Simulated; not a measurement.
# BiSe (Fm-3m): following an unstable mode, part 2 of 3

Wanted: the energy along a soft mode of BiSe (Fm-3m) and the structure at the end.

DFT PBEsol, scalar-relativistic, plane waves, PAW; PAW set soft_1.

So far, highest frequency on the path or at a solved wavevector (cm⁻¹): step 2 (phonons on a q mesh) 134. Also lowest frequency on the path (cm⁻¹): step 2 -43.6.

### 5. Energy along the mode, all amplitudes (two of the runs are shown above)

An imaginary frequency means negative curvature, so the energy should fall and then rise again as anharmonic terms take over.

This step gave:

* depth at the lowest point sampled: 0.883 meV/atom
* largest atomic shift at that point: 0.14 Å

Table of energy from the parent by largest atomic shift:

```
largest atomic shift (Å)  energy from the parent (meV/atom)
                   0.000                                  0
                   0.040                             -0.172
                   0.080                             -0.552
                   0.140                             -0.883
                   0.220                              0.914
                   0.320                               10.4
```

Displacement at unit largest shift by atom:

```
atom  x (Å)  y (Å)  z (Å)  size
 Bi1   0.33   0.00   0.00  0.33
 Bi2  -0.33   0.00   0.00  0.33
 Bi3  -0.33   0.00   0.00  0.33
 Bi4   0.33   0.00   0.00  0.33
 Se5   1.00   0.00   0.00  1.00
 Se6  -1.00   0.00   0.00  1.00
 Se7  -1.00   0.00   0.00  1.00
 Se8   1.00   0.00   0.00  1.00
```

The lowest of the steps tried is at 0.14 Å, 0.883 meV/atom below the parent; the bottom of the well need not coincide with a step.

### 6. Relaxation from the frozen mode

Starting from the lowest point found, all atoms and the cell are let go, so that strain and other modes of the same symmetry can join in.

File input.yaml:

```yaml
crystal:
  lattice:
    - [0.0, 3.0302887857, 3.0302887857]
    - [-6.0605775713, 0.0, 0.0]
    - [0.0, -6.0605775713, 6.0605775713]
  atoms:
    - { symbol: Bi, position: [0.0, 0.9923280935, 1.0] }
    - { symbol: Bi, position: [0.0, 0.0076719065, 0.5] }
    - { symbol: Bi, position: [0.5, 0.5076719065, 0.25] }
    - { symbol: Bi, position: [0.5, 0.4923280935, 0.75] }
    - { symbol: Se, position: [0.0, 0.4768998914, 0.0] }
    - { symbol: Se, position: [0.0, 0.5231001086, 0.5] }
    - { symbol: Se, position: [0.5, 0.0231001086, 0.25] }
    - { symbol: Se, position: [0.5, -0.0231001086, 0.75] }
kpoints:
  mp_grid: { grid: [8, 6, 4] }
hamiltonian:
  xc: pbesol
  pseudopotentials: { kind: paw, paw: { folder: soft_1 }, xc_functional: pbe }
scf:
  occupations: { method: methfessel_paxton, width: 0.2 }
output:
  forces: true
  stress: true
  eigenvalues: true
relax:
  adjacent_minimum: "off"
  f_tol: 0.002
  max_steps: 120
  cell: { stress_tol: 0.03 }
```

Run with:

```
dft run input.yaml --threads 4 --pin off --max-ram 10240MiB --backend cpu --events-out ev --progress --plain --runs-dir out
```

Numbers of over 12 decimals in the logs are rounded to 6 here.

The program printed:

```text
[...]
Crystal: 8 atoms, lattice volume = 222.609 Å³
Basis set: ecut = 420 eV, 4367 PW (Γ), exchange–correlation on 60×90×120 points (8 copies of the dense FFT grid, shifted against one another)
Bands: 75, of which v1, the nominal top of the filled ones, is band 62 counted from 1 (61 counted from 0)
Symmetry: 8 space group operations
[...]
k-points: 60 of 192
[...]
SCF iter   1: F=—  HF=-70676.793041 eV  |F-HF|=—  |Δ(HF+E_count)|=         —  Δρ=2.45e-2  dr2=1.89e0  ethr=3.10e-3  ⟨swp⟩=8.1  Hψ=17857  notcnv=0
[...]
SCF iter   9: F=-70676.164722 eV  HF=-70676.164722 eV  |F-HF|=4.57e-9  |Δ(HF+E_count)|=   2.57e-8  S|Δr|=    0.00e0  Δρ=2.01e-6  dr2=2.39e-8  ethr=8.06e-11  ⟨swp⟩=10.0  Hψ=21380  notcnv=0
SCF 1 converged in 9 iterations: F = -70676.164722 eV  dr2 = 2.39e-8
[...]
relax step   1: F+E_penalty+E_count = -70676.16472209 eV  Δ(F+E_penalty+E_count) = +0.000e0 eV  max|allowed force component| = 7.346e-2 eV/Å  Δτ_max = 0.0000 Å  P = +0.144 GPa  Ω = 222.609 Å³  (9 SCF iters, dr2 threshold 1.00e-7 eV, accepted)
Crystal: 8 atoms, lattice volume = 223.250 Å³
Basis set: ecut = 420 eV, 4355 PW (Γ), exchange–correlation on 60×90×120 points (8 copies of the dense FFT grid, shifted against one another)
[...]
iter 1 solved again at ethr=3.07e-5 eV; its pass at ethr=3.10e-3 eV (dr2=3.81e-2 eV) is discarded
[...]
SCF iter   7: F=-70676.200043 eV  HF=-70676.200043 eV  |F-HF|=5.58e-8  |Δ(HF+E_count)|=   4.12e-7  S|Δr|=    0.00e0  Δρ=8.05e-6  dr2=2.17e-7  ethr=3.33e-10  ⟨swp⟩=3.1  Hψ=17826  notcnv=0
SCF 2 converged in 7 iterations: F = -70676.200043 eV  dr2 = 2.17e-7
[...]
relax step   2: F+E_penalty+E_count = -70676.20004320 eV  Δ(F+E_penalty+E_count) = -3.532e-2 eV  max|allowed force component| = 1.233e-1 eV/Å  Δτ_max = 0.0762 Å  P = -0.278 GPa  Ω = 223.250 Å³  energy of the carried Pulay correction = -4.980e-5 eV  (7 SCF iters, dr2 threshold 4.14e-7 eV, accepted)
Crystal: 8 atoms, lattice volume = 220.210 Å³
Basis set: ecut = 420 eV, 4327 PW (Γ), exchange–correlation on 60×90×120 points (8 copies of the dense FFT grid, shifted against one another)
[...]
SCF iter   7: F=-70676.333847 eV  HF=-70676.333847 eV  |F-HF|=4.39e-8  |Δ(HF+E_count)|=   2.81e-6  S|Δr|=    0.00e0  Δρ=1.54e-5  dr2=6.40e-7  ethr=6.45e-10  ⟨swp⟩=7.0  Hψ=20757  notcnv=0
SCF 3 converged in 7 iterations: F = -70676.333847 eV  dr2 = 6.40e-7
relax step   3: F+E_penalty+E_count = -70676.33384714 eV  Δ(F+E_penalty+E_count) = -1.338e-1 eV  max|allowed force component| = 1.515e-1 eV/Å  Δτ_max = 0.1374 Å  P = +0.027 GPa  Ω = 220.210 Å³  energy of the carried Pulay correction = +1.875e-4 eV  (7 SCF iters, dr2 threshold 8.00e-7 eV, accepted)
[... from here on, the SCF cycles and remarks between the steps are left out ...]
relax step   4: F+E_penalty+E_count = -70676.45610943 eV  Δ(F+E_penalty+E_count) = -1.223e-1 eV  max|allowed force component| = 1.616e-1 eV/Å  Δτ_max = 0.1942 Å  P = +0.444 GPa  Ω = 217.218 Å³  energy of the carried Pulay correction = +4.243e-4 eV  (8 SCF iters, dr2 threshold 8.00e-7 eV, accepted)
relax step   5: F+E_penalty+E_count = -70676.49809421 eV  Δ(F+E_penalty+E_count) = -4.198e-2 eV  max|allowed force component| = 8.426e-2 eV/Å  Δτ_max = 0.1464 Å  P = -0.097 GPa  Ω = 216.692 Å³  energy of the carried Pulay correction = +4.662e-4 eV  (8 SCF iters, dr2 threshold 8.00e-7 eV, accepted)
relax step   6: F+E_penalty+E_count = -70676.50900773 eV  Δ(F+E_penalty+E_count) = -1.091e-2 eV  max|allowed force component| = 4.996e-2 eV/Å  Δτ_max = 0.0804 Å  P = -0.268 GPa  Ω = 217.726 Å³  energy of the carried Pulay correction = +3.838e-4 eV  (7 SCF iters, dr2 threshold 6.38e-7 eV, accepted)
relax step   7: F+E_penalty+E_count = -70676.51555073 eV  Δ(F+E_penalty+E_count) = -6.543e-3 eV  max|allowed force component| = 4.927e-3 eV/Å  Δτ_max = 0.0325 Å  P = +0.399 GPa  Ω = 215.029 Å³  energy of the carried Pulay correction = +5.995e-4 eV  (6 SCF iters, dr2 threshold 7.14e-7 eV, accepted)
relax step   8: F+E_penalty+E_count = -70676.51576440 eV  Δ(F+E_penalty+E_count) = -2.137e-4 eV  max|allowed force component| = 1.768e-2 eV/Å  Δτ_max = 0.0043 Å  P = -0.188 GPa  Ω = 216.942 Å³  energy of the carried Pulay correction = +4.462e-4 eV  (6 SCF iters, dr2 threshold 4.78e-7 eV, accepted)
relax step   9: F+E_penalty+E_count = -70676.51730123 eV  Δ(F+E_penalty+E_count) = -1.537e-3 eV  max|allowed force component| = 3.812e-3 eV/Å  Δτ_max = 0.0027 Å  P = +0.006 GPa  Ω = 216.438 Å³  energy of the carried Pulay correction = +4.865e-4 eV  (5 SCF iters, dr2 threshold 3.93e-7 eV, accepted)
relax step  10: F+E_penalty+E_count = -70676.51731924 eV  Δ(F+E_penalty+E_count) = -1.801e-5 eV  max|allowed force component| = 1.708e-3 eV/Å  Δτ_max = 0.0013 Å  P = +0.006 GPa  Ω = 216.426 Å³  energy of the carried Pulay correction = +4.874e-4 eV  (6 SCF iters, dr2 threshold 9.08e-10 eV, accepted)
[...]
SCF iter   7: F=-70676.516872 eV  HF=-70676.516872 eV  |F-HF|=1.46e-11  |Δ(HF+E_count)|=  2.91e-11  S|Δr|=    0.00e0  Δρ=3.26e-8  dr2=2.52e-12  ethr=1.00e-12  ⟨swp⟩=5.0  Hψ=17368  notcnv=0
SCF 11 converged in 7 iterations: F = -70676.516872 eV  dr2 = 2.52e-12
relax step  11: F+E_penalty+E_count = -70676.51687237 eV  Δ(F+E_penalty+E_count) = +4.469e-4 eV  max|allowed force component| = 1.713e-3 eV/Å  Δτ_max = 0.0000 Å  P = +0.005 GPa  Ω = 216.426 Å³  stress off target by 6.22e-3 GPa  SCF on the basis re-selected at this cell (its energy is not comparable with the rows above)  (7 SCF iters)
basis re-selected at this cell: Δ(F+E_penalty+E_count) = +4.469e-4 eV, ΔP = -0.001 GPa vs the last step (what re-selecting the basis moved, of the pressure what is left beyond the Pulay correction that the steps carried, after the strain that the cell walked since its last selection, with what the two solves' SCF thresholds leave and, on support functions, any second-order correction that the steps lacked; it is no m [...]
SCF converged after 7 iterations
[...]
Free energy (F): -70676.516872 eV
[...]
Internal energy: -70676.529995 eV  (E = F + TS)
E sigma→0 (E₀):  -70676.520153 eV
Entropy (-TS):   0.013122 eV (1.640 meV/atom)
Fermi energy:    10.733211 eV
[...]
--- Forces (eV/Å), atoms counted from 1 ---
  atom   1  Bi     0.00171257    -0.00015810     0.00015810
  atom   2  Bi    -0.00171257    -0.00015810     0.00015810
  atom   3  Bi    -0.00171257     0.00015810    -0.00015810
  atom   4  Bi     0.00171257     0.00015810    -0.00015810
  atom   5  Se    -0.00168755    -0.00004482     0.00004482
  atom   6  Se     0.00168755    -0.00004482     0.00004482
  atom   7  Se     0.00168755     0.00004482    -0.00004482
  atom   8  Se    -0.00168755     0.00004482    -0.00004482
  max |Σ_I F_I| component: 3.47e-18 eV/Å
--- Stress (GPa, compression-positive) ---
        0.004046       0.000000       0.000000
        0.000000       0.005543       0.000680
        0.000000       0.000680       0.005543
  P = ⅓ Tr σ = 0.0050 GPa (0.050 kbar)
--- Band table (eV; the first three rows and the last of 60) ---
  k-point 0: bands = [... 58 lower, 8.5814, 8.7975, 10.3040, 10.3502, 11.0966, 11.8696, 12.0725, 13.3120, ... 9 higher]
  k-point 1: bands = [... 58 lower, 8.6752, 9.1763, 10.4953, 10.7255, 11.5469, 11.9095, 12.3589, 12.8226, ... 9 higher]
  k-point 2: bands = [... 58 lower, 8.8556, 8.8556, 11.5354, 11.5354, 11.7096, 11.7096, 11.9699, 11.9699, ... 9 higher]
  k-point 59: bands = [... 58 lower, 8.5730, 8.5730, 10.3409, 10.3409, 10.3409, 10.3409, 12.1323, 12.1323, ... 9 higher]
--- Relaxed structure (10 steps of the walk, 10 accepted, 1 SCFs on fresh bases) ---
  F+E_penalty+E_count = -70676.51687237 eV   max|allowed force component| = 1.713e-3 eV/Å   (the final SCF, on the basis selected at the relaxed cell)
  cell:  # Å, volume = 216.4263 Å³
    - [0, 2.915254, 2.915254]
    - [-6.070877, 0, 0]
    - [0, -6.114377, 6.114377]
  atoms:
    - { symbol: Bi, position: [0.0, 0.936767, 1.021693] }
    - { symbol: Bi, position: [0.0, 0.063233, 0.521693] }
    - { symbol: Bi, position: [0.500000, 0.563233, 0.228307] }
    - { symbol: Bi, position: [0.500000, 0.436767, 0.728307] }
    - { symbol: Se, position: [-3.469446951953614e-18, 0.423174, -0.028680] }
    - { symbol: Se, position: [0.0, 0.576826, 0.471320] }
    - { symbol: Se, position: [0.500000, 0.076826, 0.278680] }
    - { symbol: Se, position: [0.500000, -0.076826, 0.778680] }
```

Run time: 2.5 min. Hardware: 4 threads of Arm Neoverse V2, shared host; peak memory 1.1 GiB; 9.7 min of CPU time.

The steps of the relaxation:

```
step  energy less that of the first step (eV)  largest force component (eV/Å)  pressure (GPa)  volume (Å³)
   1                                   0.0000                          0.0735            0.14       222.61
   2                                  -0.0353                          0.1233           -0.28       223.25
   3                                  -0.1691                          0.1515            0.03       220.21
   4                                  -0.2914                          0.1616            0.44       217.22
   5                                  -0.3334                          0.0843           -0.10       216.69
   6                                  -0.3443                          0.0500           -0.27       217.73
   7                                  -0.3508                          0.0049            0.40       215.03
   8                                  -0.3510                          0.0177           -0.19       216.94
   9                                  -0.3526                          0.0038            0.01       216.44
  10                                  -0.3526                          0.0017            0.01       216.43
 11*                                  -0.3521                          0.0017            0.01       216.43
```

Relaxation steps marked * repeat the geometry before them on a plane-wave basis chosen anew for their cell, so energy and pressure can jump there.

Forces are held to the 8 operations that the run works with; a distortion that breaks them can't arise in this run.

```
     cell as run  before  after  change
           a (Å)   4.285  4.123  -3.8 %
           b (Å)   6.061  6.071  +0.2 %
           c (Å)   8.571  8.647  +0.9 %
volume (Å³/atom)   27.83  27.05  -2.8 %
```

The atoms that moved most (Å, as changes of fractional coordinates times the final cell):

```
atom      dx      dy      dz  length
 Se6  -0.326   0.175  -0.175   0.410
 Se8   0.326  -0.175   0.175   0.410
 Se7  -0.326  -0.175   0.175   0.410
 Se5   0.326   0.175  -0.175   0.410
 Bi3  -0.337   0.133  -0.133   0.386
 Bi4   0.337   0.133  -0.133   0.386
 Bi1   0.337  -0.133   0.133   0.386
 Bi2  -0.337  -0.133   0.133   0.386
```

This step gave:

* pressure: 0.005044 GPa
* volume per atom: 27.05 Å³

The distorted start has space group Pnma; the relaxation ends in Pnma.

### 7. The new phase in its own primitive cell

The relaxed structure is symmetrised, reduced to its primitive cell and relaxed tightly, as its phonons need.

input.yaml, the sections that differ from step 6:

```yaml
crystal:
  lattice:
    - [8.6470354456, 0.0, 0.0]
    - [0.0, 4.1227914974, 0.0]
    - [0.0, 0.0, 6.0708773919]
  atoms:
    - { symbol: Bi, position: [0.8966931575, 0.75, 0.6867674103] }
    - { symbol: Bi, position: [0.3966931575, 0.75, 0.8132325897] }
    - { symbol: Bi, position: [0.1033068425, 0.25, 0.3132325897] }
    - { symbol: Bi, position: [0.6033068425, 0.25, 0.1867674103] }
    - { symbol: Se, position: [0.8463195381, 0.75, 0.1731741426] }
    - { symbol: Se, position: [0.3463195381, 0.75, 0.3268258574] }
    - { symbol: Se, position: [0.1536804619, 0.25, 0.8268258574] }
    - { symbol: Se, position: [0.6536804619, 0.25, 0.6731741426] }
kpoints:
  mp_grid: { grid: [4, 10, 6] }
relax:
  adjacent_minimum: "off"
  f_tol: 0.001
  max_steps: 60
  cell: { stress_tol: 0.01 }
# hamiltonian, scf, output: as in step 6
```

The program printed:

```text
[...]
Crystal: 8 atoms, lattice volume = 216.426 Å³
Basis set: ecut = 420 eV, 4205 PW (Γ), exchange–correlation on 120×60×90 points (8 copies of the dense FFT grid, shifted against one another)
Bands: 75, of which v1, the nominal top of the filled ones, is band 62 counted from 1 (61 counted from 0)
Symmetry: 8 space group operations
[...]
k-points: 72 of 240
[...]
atoms:
    - { symbol: Bi, position: [0.895966, 0.750000, 0.688954] }
    - { symbol: Bi, position: [0.395966, 0.750000, 0.811046] }
    - { symbol: Bi, position: [0.104034, 0.25, 0.311046] }
    - { symbol: Bi, position: [0.604034, 0.25, 0.188954] }
    - { symbol: Se, position: [0.846687, 0.750000, 0.175580] }
    - { symbol: Se, position: [0.346687, 0.750000, 0.324420] }
    - { symbol: Se, position: [0.153313, 0.25, 0.824420] }
    - { symbol: Se, position: [0.653313, 0.25, 0.675580] }
[key lines of the parts left out:]
SCF converged after 8 iterations
Free energy (F): -70676.475498 eV
Fermi energy:    10.746062 eV
P = ⅓ Tr σ = -0.0002 GPa (-0.002 kbar)
```

Run time: 3.1 min. Hardware: 4 threads; peak memory 1.2 GiB.

Relaxation path:

```
step  energy less that of the first step (eV)  largest force component (eV/Å)  pressure (GPa)  volume (Å³)
   1                                   0.0000                          0.0161            0.04       216.43
   2                                  -0.0026                          0.0128           -0.04       216.77
   3                                  -0.0039                          0.0025            0.06       216.50
   4                                  -0.0049                          0.0087           -0.06       216.88
   5                                  -0.0059                          0.0247            0.00       216.41
   6                                  -0.0061                          0.0248           -0.07       216.25
   7                                  -0.0068                          0.0049            0.02       216.19
   8                                  -0.0069                          0.0009            0.00       216.24
   9                                  -0.0069                          0.0018            0.01       216.20
  10                                  -0.0069                          0.0001            0.00       216.23
 11*                                  -0.0069                          0.0001            0.00       216.23
```

Relaxation steps marked * repeat the geometry before them on a plane-wave basis chosen anew for their cell, so energy and pressure can jump there. Relaxation step 9 was tried and not accepted.

The run keeps the 8 symmetry operations that it works with, so distortions that break them were not tested.

```
conventional cell, symmetrised  before  after  change
                         a (Å)   8.647  8.879  +2.7 %
                         b (Å)   4.123  4.017  -2.6 %
                         c (Å)   6.071  6.062  -0.1 %
              volume (Å³/atom)   27.05  27.03  -0.1 %
```

The atoms that moved most (Å, as changes of fractional coordinates times the final cell):

```
atom      dx     dy      dz  length
 Se8  -0.003  0.000   0.015   0.015
 Se7  -0.003  0.000  -0.015   0.015
 Se5   0.003  0.000   0.015   0.015
 Se6   0.003  0.000  -0.015   0.015
 Bi2  -0.006  0.000  -0.013   0.015
 Bi1  -0.006  0.000   0.013   0.015
 Bi3   0.006  0.000  -0.013   0.015
 Bi4   0.006  0.000   0.013   0.015
```

The relaxed structure:

```cif
data_structure
_symmetry_space_group_name_H-M 'P 1'
_symmetry_Int_Tables_number 1
_cell_length_a 8.8791
_cell_length_b 4.0172
_cell_length_c 6.0621
_cell_angle_alpha 90.000
_cell_angle_beta 90.000
_cell_angle_gamma 90.000
_cell_volume 216.23
loop_
_atom_site_label
_atom_site_type_symbol
_atom_site_fract_x
_atom_site_fract_y
_atom_site_fract_z
_atom_site_occupancy
Bi1 Bi 0.89597 0.75000 0.68895 1
Bi2 Bi 0.39597 0.75000 0.81105 1
Bi3 Bi 0.10403 0.25000 0.31105 1
Bi4 Bi 0.60403 0.25000 0.18895 1
Se5 Se 0.84669 0.75000 0.17558 1
Se6 Se 0.34669 0.75000 0.32442 1
Se7 Se 0.15331 0.25000 0.82442 1
Se8 Se 0.65331 0.25000 0.67558 1
```

Numbers from this step:

- pressure: -1.63e-4 GPa
- volume per atom: 27.03 Å³

The largest force component left is 0.054 meV/Å and the pressure is 0.000 GPa, within the tolerances set. The cell now holds 27.03 Å³/atom.

(Part 2 of 3 ends here.)

[Logs are printed without paths, hosts, clocks, repeated set-up lines and the standing remarks that a program may print on its own settings, such as how far it seeks lower states.]

[Hosts, paths, dates, database ids (printed as entryN), source tags and the programs' standing remarks are cut or masked in the printed files.]
